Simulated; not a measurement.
# Trilayer SnO: surface electronic structure

How far below the vacuum do the levels of trilayer SnO lie, and where along the normal do they sit? Spin–orbit coupling is left out of the bands unless a step names it.

Main program and level: unnamed code; DFT, PBEsol, plane-wave PAW, default files, scalar-relativistic.

Report form: the programs' logs are mostly left out.

**1. Set-up**

The structure is orthorhombic, space group Pmn2_1 (No. 31). The conventional cell has a = 3.355 Å, b = 5.674 Å, c = 4.222 Å, α = 90.00°, β = 90.00°, γ = 90.00°. Nearest to Sn lie 3 O at 2.15 to 2.16 Å. O has 3 Sn at 2.15 to 2.16 Å nearest. Farther neighbours and most contacts between anions are not listed.

Coordinates:

```cif
data_structure
_symmetry_space_group_name_H-M 'Pmn2_1'
_symmetry_Int_Tables_number 31
_cell_length_a 3.3550
_cell_length_b 5.6741
_cell_length_c 4.2220
_cell_angle_alpha 90.000
_cell_angle_beta 90.000
_cell_angle_gamma 90.000
_cell_volume 80.37
loop_
_atom_site_label
_atom_site_type_symbol
_atom_site_symmetry_multiplicity
_atom_site_Wyckoff_symbol
_atom_site_fract_x
_atom_site_fract_y
_atom_site_fract_z
_atom_site_occupancy
Sn1 Sn 2 a 0.50000 0.76809 0.01314 1
O1 O 2 a 0.50000 0.10875 0.23686 1
```

**2. The crystal that the slab is cut from**

The crystal itself, as given and without relaxation, is the reference for what the surface changes.

Contents of input.yaml:

```yaml
crystal:
  lattice:
    - [3.355005, 0.0, 0.0]
    - [0.0, 5.674104, 0.0]
    - [0.0, 0.0, 4.22197]
  atoms:
    - { symbol: Sn, position: [0.5, 0.768091, 0.013144] }
    - { symbol: Sn, position: [0.0, 0.231909, 0.513144] }
    - { symbol: O, position: [0.5, 0.10875, 0.236857] }
    - { symbol: O, position: [0.0, 0.89125, 0.736857] }
kpoints:
  mp_grid: { grid: [8, 4, 6] }
scf:
  occupations: { method: fermi_dirac, width: 0.02 }
  n_extra_bands: 4
hamiltonian:
  xc: pbesol
  pseudopotentials: { kind: paw }
output:
  forces: true
  stress: true
```

Launch:

```bash
$ dft run input.yaml --threads 4 --pin off --max-ram 14336MiB --backend cpu --events-out ev --progress --plain --runs-dir out
```

Elapsed: 2.4 s, on 4 threads of Arm Neoverse V1, shared host; peak memory 0.41 GiB; 8.8 s of CPU time.

Numbers from this step:

```
free energy         : -13021.0020 eV
Fermi energy        : 7.824 eV
gap by band count   : 1.340 eV
symmetry operations : 4
pressure            : -3.073 GPa
```

Forces of up to 0.43 eV/Å remain, so this geometry is not at rest at this level. At -3.1 GPa the cell is away from the equilibrium volume of this level: left free, it would shrink.

**3. Relaxation**

System of this step: SnO. The cell holds 12 atoms: 6 Sn and 6 O. Its edges and angles: a = 4.222 Å, b = 3.355 Å, c = 28.980 Å, α = 90.0°, β = 90.0°, γ = 90.0°. It derives from SnO. How the cell was made: sheets cut from a layered crystal; 3 sheets. Regions: L1, 1 atom (1 Sn); L2, 1 atom (1 O); L3, 1 atom (1 O); mid, 4 atoms (2 Sn and 2 O); rest, 5 atoms (3 Sn and 2 O). Vacuum lies along c.

Levels and vacuum steps follow bond lengths, so the atoms are relaxed first. A dispersion term is on, which sets the spacing of the sheets.

Contents of input.yaml:

```yaml
crystal:
  lattice:
    - [4.22197, 0.0, 0.0]
    - [0.0, 3.355005, 0.0]
    - [0.0, 0.0, 28.9799595691]
  atoms:
    - { symbol: Sn, position: [0.513144, 0.0, 0.741200467] }
    - { symbol: O, position: [0.236857, 0.5, 0.717086666] }
    - { symbol: O, position: [0.736857, 0.0, 0.674501458] }
    - { symbol: Sn, position: [0.013144, 0.5, 0.650387657] }
    - { symbol: Sn, position: [0.513144, 0.0, 0.545406405] }
    - { symbol: O, position: [0.236857, 0.5, 0.521292604] }
    - { symbol: O, position: [0.736857, 0.0, 0.478707396] }
    - { symbol: Sn, position: [0.013144, 0.5, 0.454593595] }
    - { symbol: Sn, position: [0.513144, 0.0, 0.349612343] }
    - { symbol: O, position: [0.236857, 0.5, 0.325498542] }
    - { symbol: O, position: [0.736857, 0.0, 0.282913334] }
    - { symbol: Sn, position: [0.013144, 0.5, 0.258799533] }
kpoints:
  mp_grid: { grid: [6, 6, 1] }
scf:
  occupations: { method: fermi_dirac, width: 0.02 }
  n_extra_bands: 11
hamiltonian:
  xc: pbesol
  pseudopotentials: { kind: paw }
  dispersion: d3bj
output:
  forces: true
  write_potential: true
  volumetric_format: []
relax:
  f_tol: 0.03
  max_steps: 45
  cell: { fix: [c, alpha, beta] }
```

Wall time 2.3 min (4 threads); peak memory 1.1 GiB; 8.9 min of CPU time.

Relaxation path:

| step | energy less that of the first step (eV) | largest force component (eV/Å) | pressure (GPa) | volume (Å³) |
| --- | --- | --- | --- | --- |
| 1 | 0.0000 | 0.5812 | -2.46 | 410.49 |
| 2 | -0.2881 | 0.0880 | -0.16 | 384.85 |
| 3 | -0.3185 | 0.1016 | 0.36 | 378.28 |
| 4 | -0.3774 | 0.0539 | 0.32 | 366.67 |
| 5 | -0.4009 | 0.2626 | 0.52 | 354.12 |
| 6 | -0.4264 | 0.1836 | -0.20 | 353.38 |
| 7 | -0.4306 | 0.0210 | 0.06 | 353.20 |
| 8 | -0.4286 | 0.0044 | 0.02 | 354.40 |
| 9* | -0.3922 | 0.0055 | -0.15 | 354.40 |
| 10 | -0.4062 | 0.0104 | 0.02 | 349.02 |
| 11* | -0.3981 | 0.0102 | 0.00 | 349.02 |

Relaxation steps marked * repeat the geometry before them on a plane-wave basis chosen anew for their cell, so energy and pressure can jump there.

Forces are held to the 4 operations that the run works with; a distortion that breaks them can't arise in this run.

| cell as run | before | after | change |
| --- | --- | --- | --- |
| a (Å) | 4.222 | 3.635 | -13.9 % |
| b (Å) | 3.355 | 3.314 | -1.2 % |

The atoms that moved most (Å, along periodic axes as changes of fractional coordinates times the final cell, across vacuum about the mean position):

```
atom      dx     dy      dz  length
 O10  -0.105  0.000   0.137   0.173
  O3  -0.105  0.000  -0.137   0.173
 Sn9   0.101  0.000   0.105   0.146
 Sn4   0.101  0.000  -0.105   0.146
  O7  -0.097  0.000  -0.071   0.120
  O6  -0.097  0.000   0.071   0.120
 Sn1   0.108  0.000  -0.028   0.111
Sn12   0.108  0.000   0.028   0.111
```

A gap read on the k-mesh alone can miss the band edges.

Numbers from this step:

```
free energy                                                         : -39065.1639 eV
Fermi energy                                                        : 4.175 eV
pressure                                                            : -5.14e-4 GPa
gap on the k-mesh                                                   : 1.588 eV
ionisation potential, upper face                                    : 4.962 eV
upper vacuum level less the lowest empty level (Kohn–Sham affinity) : 3.374 eV
ionisation potential, lower face                                    : 4.962 eV
```

The relaxation ends with a largest force component of 0.010 eV/Å.

**4. Bands by layer**

The main run: bands along the zone's path, each state's share in the top and middle regions, the DOS and the planar potential.

Contents of input.yaml:

```yaml
crystal:
  lattice:
    - [3.6345566273, 0.0, 0.0]
    - [0.0, 3.313582664, 0.0]
    - [0.0, 0.0, 28.9799595691]
  atoms:
    - { symbol: Sn, position: [0.5427830754, 0.0, 0.7402470286] }
    - { symbol: O, position: [0.2066841879, 0.5, 0.7175250673] }
    - { symbol: O, position: [0.7078646546, 0.0, 0.6697829367] }
    - { symbol: Sn, position: [0.0408878944, 0.5, 0.6467662356] }
    - { symbol: Sn, position: [0.5416893869, 0.0, 0.5467875095] }
    - { symbol: O, position: [0.2100938007, 0.5, 0.5237452792] }
    - { symbol: O, position: [0.7100938007, 0.0, 0.4762547208] }
    - { symbol: Sn, position: [0.0416893869, 0.5, 0.4532124905] }
    - { symbol: Sn, position: [0.5408878944, 0.0, 0.3532337644] }
    - { symbol: O, position: [0.2078646546, 0.5, 0.3302170633] }
    - { symbol: O, position: [0.7066841879, 0.0, 0.2824749327] }
    - { symbol: Sn, position: [0.0427830754, 0.5, 0.2597529714] }
kpoints:
  mp_grid: { grid: [8, 8, 1] }
scf:
  occupations: { method: fermi_dirac, width: 0.02 }
  n_extra_bands: 12
hamiltonian:
  xc: pbesol
  pseudopotentials: { kind: paw }
output:
  forces: true
  write_potential: true
  volumetric_format: []
  dos:
    projected: true
    de: 0.05
    e_range: [-30, 12]
    method: { smearing: { sigma: 0.12, scheme: gaussian } }
  eigenstates:
    kpoints:
      - [0.5, 0.0, 0.0]
      - [0.4375, 0.0, 0.0]
      - [0.375, 0.0, 0.0]
      - [0.3125, 0.0, 0.0]
      - [0.25, 0.0, 0.0]
      - [0.1875, 0.0, 0.0]
      # [... 28 more points ...]
      - [0.5, 0.1, 0.0]
      - [0.5, 0.05, 0.0]
    e_range: [-8.0, 6.0]
    unfold:
      supercell_matrix: [[1, 0, 0], [0, 1, 0], [0, 0, 1]]
      layers:
        axis: 3
        edges: [0.121726, 0.341725, 0.418027, 0.581973, 0.658274, 0.878273]
```

Wall time 64 s (4 threads); peak memory 1.4 GiB; 4.2 min of CPU time.

This step gave:

| Property | Result |
| --- | --- |
| free energy | -39062.8916 eV |
| Fermi energy | 4.117 eV |
| gap on the k-mesh | 1.455 eV |
| zero of energy | valence-band maximum |
| share of occupied states in no projected shell | 0.0035 of the occupied states in the window |
| ionisation potential, upper face | 4.963 eV |
| upper vacuum level less the lowest empty level (Kohn–Sham affinity) | 3.507 eV |
| ionisation potential, lower face | 4.963 eV |

A(k,E), total over k along the path and E. Zero: valence-band maximum.

Ten even steps from '0' (0.0 eV⁻¹) to '9' (10.9 eV⁻¹), each cell a mean:
```
0003321222210241000000212222213100000
0000322100034422000000022222320000000
0012233333443111200000123333322200000
0222122222100101131123211000023343100
5321110000000111135543334555543345555
2321100000000011122222211100000001122
0000000000000001100000000000000000000
0000000000000000000000000000000000000
0000000011100000000000000000000000000
0000121111112222100001122222210000000
3344211111100113454455444444445554333
5533432111112222334432222222333334555
0000023333344321000000000000000000000
0011233455554444445443100000001233210
9864321111000123444446762000277655689
6788743222233431111100027637710001376
1222367898665455667752111493000016621
0011223434543333211136777657643672000
0000012111132110000000011000245200000
0000121000012200000000000000000000000
0003311111001230000000000000000000000
0131000000000013100000000111234321000
```
Columns: k along the path (Å⁻¹) from 0 to 3.62 (not evenly spaced); rows upwards: E (eV) from -6.97 to 4.70.

A(k,E), top over k along the path and E. Zero: valence-band maximum.

Ten even steps from '_' (0.01 eV⁻¹) to '@' (3.35 eV⁻¹), each cell a mean:
```
______--::::..........____::==______________::..............--..__________
________::::::________..--==::..______________--------====--______________
______..----::--::--====--........__________..--==++++++====::..__________
__....--....::::::::..____..__......____..::::..__________..::::::..______
------..____________________..__..::--------::................::--====----
--::..__________________________..::--::::....______________________::----
__________________________________________________________________________
__________________________________________________________________________
__________________________________________________________________________
__________......................__________..................______________
--======::..........______..::--==++====++==--------------======++======--
----::::====::..........::--::..................................::::::----
__________..----------====--::..__________________________________________
____....::----==++++++==------======++++==::..______________..::--::..____
@@%%**==::........__________::--==------==++****..______::****++==++**##@@
++**##%%##==::::::::::------::........________..**++--****..________==##++
......::--**##%%@@%%**++====++++********++::..__..==%%--________..**==....
______....::::------++==--::::::....__..::++******++==****==--****..______
____________::........::::..__________________..________..--==::__________
________..::____________::..______________________________________________
______::::________________..--____________________________________________
__..--..______________________--..________________......::--==--::..______
```
Columns: k along the path (Å⁻¹) from 0 to 3.62 (not evenly spaced); rows upwards: E (eV) from -6.97 to 4.70.

A(k,E), middle over k along the path and E. Zero: valence-band maximum.

Values in eV⁻¹, 12 rows by 16 columns, each cell a mean:
```
0.05 0.41 0.68 0.54 0.67 0.80 0.70 0.06 0.04 0.34 0.67 0.75 0.57 0.30 0.05 0.04
0.27 0.73 0.66 0.83 0.80 0.65 0.45 0.67 0.22 0.63 0.32 0.13 0.21 0.66 0.53 0.12
1.36 0.50 0.37 0.06 0.05 0.19 0.38 0.88 1.56 1.02 1.23 1.36 1.33 0.98 1.22 1.66
0.23 0.33 0.04 0.03 0.03 0.04 0.29 0.30 0.09 0.11 0.10 0.09 0.07 0.07 0.08 0.10
0.05 0.07 0.18 0.40 0.41 0.33 0.13 0.06 0.05 0.06 0.07 0.08 0.07 0.06 0.05 0.05
0.45 0.83 0.60 0.27 0.28 0.46 0.79 0.75 0.69 0.87 0.87 0.92 0.83 0.75 0.55 0.31
1.24 0.91 1.05 0.72 0.67 0.85 0.89 0.92 0.97 0.78 0.75 0.72 0.82 0.93 1.15 1.37
0.90 1.04 1.03 1.47 1.49 1.22 1.21 1.72 1.76 1.55 0.37 0.10 0.38 1.49 1.26 0.93
2.62 2.11 1.82 1.36 1.16 1.10 1.13 0.86 0.66 0.47 1.60 1.76 1.57 0.46 1.16 2.66
0.30 0.65 1.11 1.91 2.05 1.62 1.37 1.20 1.35 1.72 1.79 1.95 1.61 1.56 1.35 0.21
0.05 0.19 0.61 0.42 0.48 0.79 0.18 0.06 0.06 0.10 0.14 0.12 0.37 0.37 0.08 0.04
0.26 0.75 0.26 0.15 0.13 0.27 0.78 0.09 0.02 0.03 0.10 0.26 0.45 0.58 0.21 0.09
```
Columns: k along the path (Å⁻¹) from 0 to 3.62 (not evenly spaced); rows upwards: E (eV) from -6.97 to 4.70.

Peaks of A(k,E) at the labelled points: for each region the eleven nearest the zero at most, each over 6 % of that point's highest, and the highest may be left out; weight and spread sum the levels within three half widths or 0.3 eV, so near peaks share levels. Peaks of the spectral function, the first 40 of 99 rows:

```
point  weight on  E (eV)  A (1/eV)  weight near the peak  rms spread of levels (eV)
    X      total   -3.79     7.488                     2                          0
    X      total   -3.41     10.04                     8                      0.115
    X      total   -3.15     23.45                    10                      0.116
    X      total   -1.29     11.04                     6                      0.126
    X      total   -1.07     8.458                     6                      0.126
    X      total    1.99     7.377                     4                      0.144
    X      total    2.27     8.788                     6                      0.188
    X      total    2.41     8.448                     4                      0.084
    X        top   -3.79     1.234                 0.282                          0
    X        top   -3.41     2.957                  2.06                      0.125
    X        top   -3.13     7.085                 2.422                      0.036
    X        top   -1.07     3.334                 1.488                      0.125
    X        top    1.99      2.98                 1.185                      0.123
    X        top    2.27     1.421                 1.414                      0.182
    X     middle   -3.79     3.431                 0.989                          0
    X     middle   -3.19     8.144                 2.866                      0.072
    X     middle   -1.29     4.204                 1.698                      0.064
    X     middle    2.29     3.375                 1.767                      0.083
    X     middle    2.43     3.888                 1.767                      0.083
    Γ      total   -4.13     15.44                     7                      0.095
    Γ      total   -3.79     7.925                     3                      0.127
    Γ      total   -2.65     9.624                     3                      0.023
    Γ      total   -2.19     7.932                     3                      0.066
    Γ      total   -1.29     3.478                     1                          0
    Γ      total   -0.59     3.441                     1                          0
    Γ      total    0.01     3.356                     1                          0
    Γ      total    3.11     7.194                     4                      0.126
    Γ      total    3.35     7.168                     4                      0.126
    Γ      total    4.29     3.632                     1                          0
    Γ      total    4.69     3.818                     1                          0
    Γ        top   -4.11     4.774                 2.121                      0.097
    Γ        top   -3.79     1.989                 0.809                      0.137
    Γ        top   -2.63     3.032                 0.906                      0.011
    Γ        top   -2.19     2.392                 0.894                      0.062
    Γ        top   -1.29     0.861                 0.243                          0
    Γ        top   -0.59     1.065                 0.316                          0
    Γ        top    0.01     0.548                 0.156                          0
    Γ        top    3.11     2.655                 1.177                      0.117
    Γ        top    3.33     1.568                 1.177                      0.117
    Γ        top    4.29     0.601                 0.158                          0
```

The DOS has structure finer than the step of the table below, so its rows give means over 1 eV, whole bins alone (the curve runs from -23.0 to 4.50 eV). Peaks (eV: height): total -20.6: 159; O 2p -7.5: 4.11, -4.2: 8.45, -2.7: 13.3, -1.2: 4.41; Sn 5s -7.5: 3.92, -6.0: 1.80, -0.9: 2.81, -0.5: 3.18; Sn 5p -1.2: 2.53, 2.4: 4.39, 3.5: 4.38, 4.0: 4.35; O 2s -21.1: 4.19, -17.9: 3.77, -17.1: 9.50.

The DOS by E, zero at the valence-band maximum; means over each step; values in states/eV/cell:

| E (eV) | total | O 2p | Sn 5s | Sn 5p | O 2s | Sn 4d |
| --- | --- | --- | --- | --- | --- | --- |
| -22 | 0 | 0 | 0 | 0 | 1.5e-5 | 0 |
| -21 | 46.2 | 0.177 | 0.0515 | 0.194 | 1.34 | 44.4 |
| -20 | 13.8 | 0.0323 | 0.00183 | 0.00786 | 0.0102 | 13.8 |
| -19 | 1.52 | 0.00900 | 0.186 | 0.242 | 0.959 | 0.116 |
| -18 | 4.12 | 0.0273 | 0.232 | 0.589 | 2.73 | 0.534 |
| -17 | 6.36 | 0.0178 | 0.121 | 0.565 | 4.72 | 0.917 |
| -16 | 0 | 0 | 0 | 0 | 0 | 0 |
| -15 | 0 | 0 | 0 | 0 | 0 | 0 |
| -14 | 0 | 0 | 0 | 0 | 0 | 0 |
| -13 | 0 | 0 | 0 | 0 | 0 | 0 |
| -12 | 0 | 0 | 0 | 0 | 0 | 0 |
| -11 | 0 | 0 | 0 | 0 | 0 | 0 |
| -10 | 0 | 0 | 0 | 0 | 0 | 0 |
| -9 | 0 | 3.4e-5 | 5.3e-5 | 8.0e-6 | 0 | 0 |
| -8 | 3.86 | 1.66 | 1.88 | 0.233 | 0.0688 | 0.0105 |
| -7 | 5.84 | 2.88 | 2.18 | 0.514 | 0.225 | 0.0264 |
| -6 | 1.80 | 0.697 | 0.745 | 0.166 | 0.174 | 0.00939 |
| -5 | 5.69 | 3.68 | 0.392 | 1.42 | 0.115 | 0.0355 |
| -4 | 7.88 | 5.71 | 0.389 | 1.53 | 0.121 | 0.0526 |
| -3 | 10.2 | 8.60 | 0.330 | 1.01 | 0.0787 | 0.0507 |
| -2 | 3.55 | 2.52 | 0.403 | 0.545 | 0.0337 | 0.0117 |
| -1 | 7.66 | 3.24 | 2.30 | 1.98 | 0.0575 | 0.0103 |
| 0 | 1.53 | 0.603 | 0.572 | 0.331 | 0.00813 | 0.00121 |
| 1 | 0.0551 | 0.00625 | 0.00109 | 0.0379 | 0.00760 | 0 |
| 2 | 3.08 | 0.516 | 0.161 | 2.00 | 0.248 | 0.00572 |
| 3 | 5.30 | 0.809 | 0.383 | 3.47 | 0.321 | 0.00835 |
| 4 | 4.97 | 0.715 | 0.377 | 3.26 | 0.225 | 0.00621 |

Simulated valence spectra by photon energy, shown to 13 eV, since a deeper line would dwarf them at some energies; the 100 % can be that line's tail at the edge; this run's widths, added to any smearing of the DOS itself: Gaussian 0.45 eV, Lorentzian 0.2 eV plus 0.03 an eV of depth. Intensity against binding energy, zero at the valence-band maximum; values in % of the maximum within 13 eV:

```csv
binding energy (eV),21.2 eV,40.8 eV,1486.7 eV,8047.8 eV
-1,1.37,1.47,4.82,2.53
0,9.16,8.43,24.1,23.3
1,44.7,44.1,99.4,97.8
2,35.7,34.3,35.7,25.3
3,94.9,93.9,58.0,28.1
4,68.7,67.8,61.9,34.3
5,44.5,42.0,53.3,32.8
6,15.3,16.2,46.3,38.8
7,32.4,33.7,82.5,78.2
8,19.0,19.6,61.7,62.6
9,2.38,2.93,15.2,7.97
10,0.972,1.65,13.3,4.03
11,0.576,1.42,15.0,3.49
12,-,1.46,18.2,3.72
```

Maxima picked by a test of local sharpness, so broad peaks and shoulders can be missing; peaks within 0.45 eV of a curve's cut are left out. Valence peaks, by row:

| photon energy (eV) | binding energy (eV) | height (% of the maximum within 13 eV) | main shell | its share (%) |
| --- | --- | --- | --- | --- |
| 21.2 | 7.275 | 36 | O 2p | 95.57 |
| 21.2 | 4.275 | 77.46 | O 2p | 93.05 |
| 21.2 | 2.825 | 100 | O 2p | 97.21 |
| 21.2 | 1.125 | 45.84 | O 2p | 87.25 |
| 40.8 | 20.57 | 311.9 | Sn 4d | 98.8 |
| 40.8 | 17.32 | 26.13 | Sn 4d | 49.56 |
| 40.8 | 7.275 | 37.04 | O 2p | 93.57 |
| 40.8 | 4.275 | 75.88 | O 2p | 96.66 |
| 40.8 | 2.825 | 100 | O 2p | 98.41 |
| 40.8 | 1.075 | 44.76 | O 2p | 93.78 |
| 1487 | 20.62 | 5242 | Sn 4d | 99.41 |
| 1487 | 17.37 | 386.5 | Sn 4d | 56.75 |
| 1487 | 7.375 | 93.36 | Sn 5s | 66.91 |
| 1487 | 4.375 | 72.64 | Sn 5p | 38.71 |
| 1487 | 2.975 | 58.14 | O 2p | 32.88 |
| 1487 | 0.9249 | 100 | Sn 5s | 56.97 |
| 8048 | 20.62 | 832.6 | Sn 4d | 98.75 |
| 8048 | 17.37 | 89.12 | O 2s | 47.77 |
| 8048 | 7.475 | 94.89 | Sn 5s | 90.85 |
| 8048 | 4.425 | 40.34 | Sn 5p | 51.58 |
| 8048 | 3.175 | 28.79 | Sn 5s | 47.65 |
| 8048 | 0.8749 | 100 | Sn 5s | 77.8 |

[end of part 1 of 2]

[Logs are printed without paths, hosts, clocks, repeated set-up lines and the standing remarks that a program may print on its own settings, such as how far it seeks lower states.]

[Hosts, paths, dates, database ids (printed as entryN), source tags and the programs' standing remarks are cut or masked in the printed files.]

[Maps of the electrostatic potential energy from the program leave out the sawtooth potential of an applied field or a dipole correction, so their vacuum need not be flat; work functions include it.]
